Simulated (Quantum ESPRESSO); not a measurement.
# Angle-resolved view of monolayer T-ZrS2, part 4 of 5

Wanted: the bands by layer, the work function or ionisation potential, and valence spectra of monolayer T-ZrS2.

Quantum ESPRESSO 7.5; DFT, PBEsol, plane waves, ultrasoft GBRV pseudopotentials, scalar-relativistic (the session's first sound run).

So far, gap on the k-mesh (eV): step 2 (relaxing the atoms) 1.03; step 3 (self-consistent run) 1.04.

## 6. With spin–orbit coupling: self-consistent run

This step: DFT, PBEsol, plane waves, norm-conserving PseudoDojo pseudopotentials, with spin-orbit coupling (Quantum ESPRESSO 7.5).

Spin–orbit coupling splits and shifts levels of heavy atoms, so the bands are solved again with spinors.

The input, scf.in:

```
&control
  calculation = 'scf'
  prefix = 'pes'
  outdir = './tmp'
  pseudo_dir = './pp'
  tprnfor = .true.
/
&system
  ibrav = 0
  nat = 3
  ntyp = 2
  ecutwfc = 66.0
  ecutrho = 264.0
  occupations = 'smearing'
  nbnd = 40
  smearing = 'fd'
  degauss = 0.00147
  noncolin = .true.
  lspinorb = .true.
/
&electrons
  conv_thr = 1.8e-08
  mixing_beta = 0.3
  electron_maxstep = 120
  mixing_mode = 'local-TF'
/
ATOMIC_SPECIES
S 32.0600 S.upf
Zr 91.2240 Zr.upf
CELL_PARAMETERS angstrom
 3.629999010 0.000000000 0.000000000
 -1.814999510 3.143669900 0.000000000
 0.000000000 0.000000000 17.915638700
ATOMIC_POSITIONS crystal
S 0.333333330 0.666666670 0.580689330
Zr 0.000000000 0.000000000 0.500000000
S 0.666666670 0.333333330 0.419310670
K_POINTS automatic
12 12 1 0 0 0
```

On the command line:

```
$ OMP_NUM_THREADS=1 mpirun -n 4 pw.x -nk 4 -in scf.in > scf.out
```

What it wrote:

```text
[banner, memory and clock lines left out]
Program PWSCF v.7.5 starts

          URL

     Message from routine setup:
     using ibrav=0 with symmetry is DISCOURAGED, use correct ibrav instead

     G-vector sticks info

     bravais-lattice index     =            0
     lattice parameter (alat)  =       6.8597  a.u.
     unit-cell volume          =    1379.6608 (a.u.)^3
     number of atoms/cell      =            3
     number of atomic types    =            2
     number of electrons       =        24.00
     number of Kohn-Sham states=           40
     kinetic-energy cutoff     =      66.0000  Ry
     charge density cutoff     =     264.0000  Ry
     scf convergence threshold =      1.8E-08
     mixing beta               =       0.3000
     number of iterations used =            8  local-TF  mixing
     Exchange-correlation= PBESOL
                           (   1   4  10   8   0   0   0)
     Non magnetic calculation with spin-orbit

     celldm(1)=   6.859704  celldm(2)=   0.000000  celldm(3)=   0.000000
     celldm(4)=   0.000000  celldm(5)=   0.000000  celldm(6)=   0.000000

     crystal axes: (cart. coord. in units of alat)
               a(1) = (   1.000000   0.000000   0.000000 )
               a(2) = (  -0.500000   0.866025   0.000000 )
               a(3) = (   0.000000   0.000000   4.935439 )

     reciprocal axes: (cart. coord. in units 2 pi/alat)
               b(1) = (  1.000000  0.577351 -0.000000 )
               b(2) = (  0.000000  1.154701  0.000000 )
               b(3) = (  0.000000 -0.000000  0.202616 )

     PseudoPot. # 1 for S  read from file:
     ./pp/S.upf
     Pseudo is Norm-conserving + core correction, Zval =  6.0
     Generated using ONCVPSP code by D. R. Hamann
     Using radial grid of 1146 points, 10 beta functions with:
                l(1) =   0
                l(2) =   0
                l(3) =   1
                l(4) =   1
                l(5) =   1
                l(6) =   1
                l(7) =   2
                l(8) =   2
                l(9) =   2
               l(10) =   2

     PseudoPot. # 2 for Zr read from file:
     ./pp/Zr.upf
     Pseudo is Norm-conserving + core correction, Zval = 12.0
     Generated using ONCVPSP code by D. R. Hamann
     Using radial grid of 1604 points, 10 beta functions with:
                l(1) =   0
                l(2) =   0
                l(3) =   1
                l(4) =   1
                l(5) =   1
                l(6) =   1
                l(7) =   2
                l(8) =   2
                l(9) =   2
               l(10) =   2

     atomic species   valence    mass     pseudopotential
     S                 6.00    32.06000     S ( 1.00)
     Zr               12.00    91.22400     Zr( 1.00)

     12 Sym. Ops., with inversion, found

   Cartesian axes

     site n.     atom                  positions (alat units)
         1        S      tau(   1) = (  -0.0000000   0.5773500   2.8659568  )
         2        Zr     tau(   2) = (   0.0000000   0.0000000   2.4677195  )
         3        S      tau(   3) = (   0.5000000   0.2886750   2.0694822  )

     number of k points=    19  Fermi-Dirac smearing, width (Ry)=  0.0015
                       cart. coord. in units 2pi/alat
        k(    1) = (   0.0000000   0.0000000   0.0000000), wk =   0.0069444
        k(    2) = (   0.0000000   0.0962251   0.0000000), wk =   0.0416667
        k(    3) = (   0.0000000   0.1924502   0.0000000), wk =   0.0416667
        k(    4) = (   0.0000000   0.2886753   0.0000000), wk =   0.0416667
        k(    5) = (   0.0000000   0.3849004   0.0000000), wk =   0.0416667
        k(    6) = (   0.0000000   0.4811254   0.0000000), wk =   0.0416667
        k(    7) = (   0.0000000  -0.5773505   0.0000000), wk =   0.0208333
        k(    8) = (   0.0833333   0.1443376   0.0000000), wk =   0.0416667
        k(    9) = (   0.0833333   0.2405627   0.0000000), wk =   0.0833333
        k(   10) = (   0.0833333   0.3367878   0.0000000), wk =   0.0833333
        k(   11) = (   0.0833333   0.4330129   0.0000000), wk =   0.0833333
        k(   12) = (   0.0833333   0.5292380   0.0000000), wk =   0.0833333
        k(   13) = (   0.1666667   0.2886753   0.0000000), wk =   0.0416667
        k(   14) = (   0.1666667   0.3849004   0.0000000), wk =   0.0833333
        k(   15) = (   0.1666667   0.4811254   0.0000000), wk =   0.0833333
        k(   16) = (   0.1666667   0.5773505   0.0000000), wk =   0.0416667
        k(   17) = (   0.2500000   0.4330129   0.0000000), wk =   0.0416667
        k(   18) = (   0.2500000   0.5292380   0.0000000), wk =   0.0833333
        k(   19) = (   0.3333333   0.5773505   0.0000000), wk =   0.0138889

     Dense  grid:    99913 G-vectors     FFT dimensions: (  36,  36, 180)

     Initial potential from superposition of free atoms

     starting charge      23.9978, renormalised to      24.0000

     negative rho (up, down):  2.230E-05 0.000E+00
     Starting wfcs are   36 randomized atomic wfcs +    4 random wfcs

     per-process dynamical memory:   204.2 Mb

     Self-consistent Calculation

     iteration #  1     ecut=    66.00 Ry     beta= 0.30
     Davidson diagonalization with overlap
     ethr =  1.00E-02,  avg # of iterations =  5.7

     Threshold (ethr) on eigenvalues was too large:
     Diagonalizing with lowered threshold

     Davidson diagonalization with overlap
     ethr =  7.21E-04,  avg # of iterations =  2.2

     total energy              =    -145.63093712 Ry
     estimated scf accuracy    <       0.17870134 Ry

     iteration #  2     ecut=    66.00 Ry     beta= 0.30
     Davidson diagonalization with overlap
     ethr =  7.45E-04,  avg # of iterations =  1.2

     total energy              =    -145.58786965 Ry
     estimated scf accuracy    <       0.09979349 Ry

     iteration #  3     ecut=    66.00 Ry     beta= 0.30
     Davidson diagonalization with overlap
     ethr =  4.16E-04,  avg # of iterations =  6.5

     total energy              =    -145.60323296 Ry
     estimated scf accuracy    <       0.01090283 Ry

     iteration #  4     ecut=    66.00 Ry     beta= 0.30
     Davidson diagonalization with overlap
     ethr =  4.54E-05,  avg # of iterations =  5.4

     total energy              =    -145.60201575 Ry
     estimated scf accuracy    <       0.00569572 Ry

     iteration #  5     ecut=    66.00 Ry     beta= 0.30
     Davidson diagonalization with overlap
     ethr =  2.37E-05,  avg # of iterations =  6.0

     total energy              =    -145.60258787 Ry
     estimated scf accuracy    <       0.00142215 Ry

     iteration #  6     ecut=    66.00 Ry     beta= 0.30
     Davidson diagonalization with overlap
     ethr =  5.93E-06,  avg # of iterations =  6.7

     total energy              =    -145.60241886 Ry
     estimated scf accuracy    <       0.00069845 Ry

     iteration #  7     ecut=    66.00 Ry     beta= 0.30
     Davidson diagonalization with overlap
     ethr =  2.91E-06,  avg # of iterations =  6.4

     negative rho (up, down):  1.237E-03 0.000E+00

     total energy              =    -145.60232085 Ry
     estimated scf accuracy    <       0.00067973 Ry

     iteration #  8     ecut=    66.00 Ry     beta= 0.30
     Davidson diagonalization with overlap
     ethr =  2.83E-06,  avg # of iterations =  6.8

     negative rho (up, down):  1.827E-03 0.000E+00

     total energy              =    -145.60250239 Ry
     estimated scf accuracy    <       0.00020806 Ry

     iteration #  9     ecut=    66.00 Ry     beta= 0.30
     Davidson diagonalization with overlap
     ethr =  8.67E-07,  avg # of iterations =  3.3

     negative rho (up, down):  9.600E-04 0.000E+00

     total energy              =    -145.60245046 Ry
     estimated scf accuracy    <       0.00030735 Ry

     iteration # 10     ecut=    66.00 Ry     beta= 0.30
     Davidson diagonalization with overlap
     ethr =  8.67E-07,  avg # of iterations =  7.4

     negative rho (up, down):  6.135E-04 0.000E+00

     total energy              =    -145.60251387 Ry
     estimated scf accuracy    <       0.00001399 Ry

     iteration # 11     ecut=    66.00 Ry     beta= 0.30
     Davidson diagonalization with overlap
     ethr =  5.83E-08,  avg # of iterations =  2.5

     negative rho (up, down):  1.713E-05 0.000E+00

     total energy              =    -145.60251520 Ry
     estimated scf accuracy    <       0.00000230 Ry

     iteration # 12     ecut=    66.00 Ry     beta= 0.30
     Davidson diagonalization with overlap
     ethr =  9.60E-09,  avg # of iterations =  7.9

     negative rho (up, down):  5.189E-05 0.000E+00

     total energy              =    -145.60251584 Ry
     estimated scf accuracy    <       0.00000050 Ry

     iteration # 13     ecut=    66.00 Ry     beta= 0.30
     Davidson diagonalization with overlap
     ethr =  2.09E-09,  avg # of iterations =  2.1

     negative rho (up, down):  5.424E-06 0.000E+00

     total energy              =    -145.60251626 Ry
     estimated scf accuracy    <       0.00000002 Ry

     iteration # 14     ecut=    66.00 Ry     beta= 0.30
     Davidson diagonalization with overlap
     ethr =  9.27E-11,  avg # of iterations =  4.5

     End of self-consistent calculation

          k = 0.0000 0.0000 0.0000 ( 12549 PWs)   bands (ev):

   -50.6156 -50.6156 -29.8428 -29.8428 -28.1315 -28.1315 -28.0111 -28.0111
   -14.4740 -14.4740 -13.2504 -13.2504  -5.8390  -5.8390  -4.6587  -4.6587
    -4.6444  -4.6444  -2.8661  -2.8661  -1.9812  -1.9812  -1.8969  -1.8969
    -0.3235  -0.3235  -0.3190  -0.3190   0.6233   0.6233   3.3726   3.3726
     3.3766   3.3766   3.6171   3.6172   4.0618   4.0618   4.3427   4.3427

          k = 0.0000 0.0962 0.0000 ( 12479 PWs)   bands (ev):

   -50.6141 -50.6141 -29.8481 -29.8481 -28.1336 -28.1336 -28.0245 -28.0245
   -14.3979 -14.3979 -13.2622 -13.2622  -5.7458  -5.7458  -4.8163  -4.8163
    -4.6056  -4.6056  -2.6902  -2.6902  -2.4375  -2.4375  -2.1549  -2.1549
    -0.2455  -0.2455  -0.0530  -0.0530   0.7314   0.7314   2.9754   2.9754
     3.3239   3.3239   3.8246   3.8246   4.2912   4.2912   4.7722   4.7722

          k = 0.0000 0.1925 0.0000 ( 12457 PWs)   bands (ev):

   -50.6099 -50.6099 -29.8629 -29.8629 -28.1428 -28.1428 -28.0567 -28.0567
   -14.1865 -14.1865 -13.2927 -13.2927  -5.4963  -5.4963  -5.0919  -5.0919
    -4.4942  -4.4942  -3.4117  -3.4117  -2.5556  -2.5556  -2.4067  -2.4067
    -0.3167  -0.3167   0.4572   0.4572   1.0060   1.0060   2.5798   2.5798
     3.2577   3.2577   4.3029   4.3029   4.7040   4.7040   5.2184   5.2185

          k = 0.0000 0.2887 0.0000 ( 12459 PWs)   bands (ev):

   -50.6043 -50.6043 -29.8842 -29.8842 -28.1686 -28.1686 -28.0851 -28.0851
[...]
k = 0.0000 0.3849 0.0000 ( 12468 PWs)   bands (ev):

[...]
k = 0.0000 0.4811 0.0000 ( 12510 PWs)   bands (ev):

[...]
k = 0.0000-0.5774 0.0000 ( 12488 PWs)   bands (ev):

[...]
k = 0.0833 0.1443 0.0000 ( 12451 PWs)   bands (ev):

[...]
k = 0.0833 0.2406 0.0000 ( 12461 PWs)   bands (ev):

[...]
k = 0.0833 0.3368 0.0000 ( 12487 PWs)   bands (ev):

[...]
k = 0.0833 0.4330 0.0000 ( 12492 PWs)   bands (ev):

[...]
k = 0.0833 0.5292 0.0000 ( 12483 PWs)   bands (ev):

[...]
k = 0.1667 0.2887 0.0000 ( 12471 PWs)   bands (ev):

[...]
k = 0.1667 0.3849 0.0000 ( 12500 PWs)   bands (ev):

[...]
k = 0.1667 0.4811 0.0000 ( 12508 PWs)   bands (ev):

[...]
k = 0.1667 0.5774 0.0000 ( 12507 PWs)   bands (ev):

[...]
k = 0.2500 0.4330 0.0000 ( 12547 PWs)   bands (ev):

[...]
k = 0.2500 0.5292 0.0000 ( 12519 PWs)   bands (ev):

[...]
-4.6654  -4.6654  -4.0018  -4.0018  -3.8992  -3.8992  -3.3609  -3.3609
     0.2816   0.2816   1.1209   1.1209   1.4707   1.4707   3.0934   3.0934
     4.0168   4.0168   6.2308   6.2308   6.5509   6.5509   6.8845   6.8845

          k = 0.3333 0.5774 0.0000 ( 12537 PWs)   bands (ev):

   -50.5901 -50.5901 -29.9374 -29.9374 -28.2351 -28.2351 -28.1516 -28.1516
   -13.2473 -13.2473 -13.2159 -13.2159  -5.3324  -5.3324  -5.3059  -5.3059
    -5.1573  -5.1573  -3.8382  -3.8382  -3.8349  -3.8349  -3.5725  -3.5725
     0.4436   0.4436   1.2053   1.2053   1.2708   1.2708   3.4672   3.4672
     3.4824   3.4824   6.6799   6.6799   7.1260   7.1260   7.2027   7.2027

     the Fermi energy is    -1.4665 ev

!    total energy              =    -145.60251626 Ry
     estimated scf accuracy    <       0.00000001 Ry
     smearing contrib. (-TS)   =      -0.00000000 Ry
     internal energy E=F+TS    =    -145.60251626 Ry

     The total energy is F=E-TS. E is the sum of the following terms:
     one-electron contribution =    -626.47664543 Ry
     hartree contribution      =     313.67956629 Ry
     xc contribution           =     -32.51974759 Ry
     ewald contribution        =     199.71431046 Ry

     convergence has been achieved in  14 iterations

     Forces acting on atoms (cartesian axes, Ry/au):

     atom    1 type  1   force =     0.00000000    0.00000000    0.00222227
     atom    2 type  2   force =     0.00000000   -0.00000000    0.00000000
     atom    3 type  1   force =     0.00000000   -0.00000000   -0.00222227

     Total force =     0.003143     Total SCF correction =     0.000273

     XML data file, charge density, pseudopotentials, collected wavefunctions

                                        0.00s GPU  (     504 calls)
```

The job ended after 7.3 min (4 MPI ranks of Intel Xeon at 2.50GHz (Skylake/Cascade Lake), shared host).

This step gave:

* free energy: -1981.0232 eV
* Fermi energy: -1.466 eV
* gap on the k-mesh: 0.9921 eV

## 7. With spin–orbit coupling: planar potential

pp.x writes the bare plus Hartree potential and average.x takes its planar mean, whose flat part in the vacuum is the vacuum level.

The input, pp.in:

```
&inputpp
  prefix = 'pes'
  outdir = './tmp'
  filplot = 'v.dat'
  plot_num = 11
/
```

The input, average.in:

```
1
v.dat
1.0
400
3
3.779
```

On the command line:

```
$ OMP_NUM_THREADS=1 pp.x -in pp.in > pp.out
$ OMP_NUM_THREADS=1 average.x < average.in > average.out
```

What it wrote:

```text
[banner, memory and clock lines left out]
Program POST-PROC v.7.5 starts

          URL

     ./tmp/pes.save/

     IMPORTANT: XC functional enforced from input :
     Exchange-correlation= PBESOL
                           (   1   4  10   8   0   0   0)
     Any further DFT definition will be discarded
     Please, verify this is what you really want

     G-vector sticks info

     Calling punch_plot, plot_num =  11
     Writing data to file  v.dat
     Message from routine chdens:
     namelist plot not found or invalid, exiting
```

Elapsed: 4.7 s, on 1 MPI rank.

This step gave:

* ionisation potential, upper face: 6.330 eV
* upper vacuum level less the lowest empty level (Kohn–Sham affinity): 5.338 eV
* ionisation potential, lower face: 6.330 eV

From the valence-band maximum. Table of planar mean, electrostatic potential by z:

```tsv
z (Å)	planar mean, electrostatic potential (eV)
0	6.33
1	6.33
2	6.33
3	6.33
4	6.33
5	6.32
6	6.01
7	-1.10
8	-6.16
9	-20.4
10	-6.92
11	0.448
12	6.08
13	6.32
14	6.33
15	6.33
16	6.33
17	6.33
```

[end of part 4 of 5]

[Logs are printed without paths, hosts, clocks, repeated set-up lines and the standing remarks that a program may print on its own settings, such as how far it seeks lower states.]

[Hosts, paths, dates, database ids (printed as entryN), source tags and the programs' standing remarks are cut or masked in the printed files.]

[Maps of the electrostatic potential energy from the unnamed code leave out the sawtooth potential of an applied field or a dipole correction, so their vacuum need not be flat; work functions include it.]
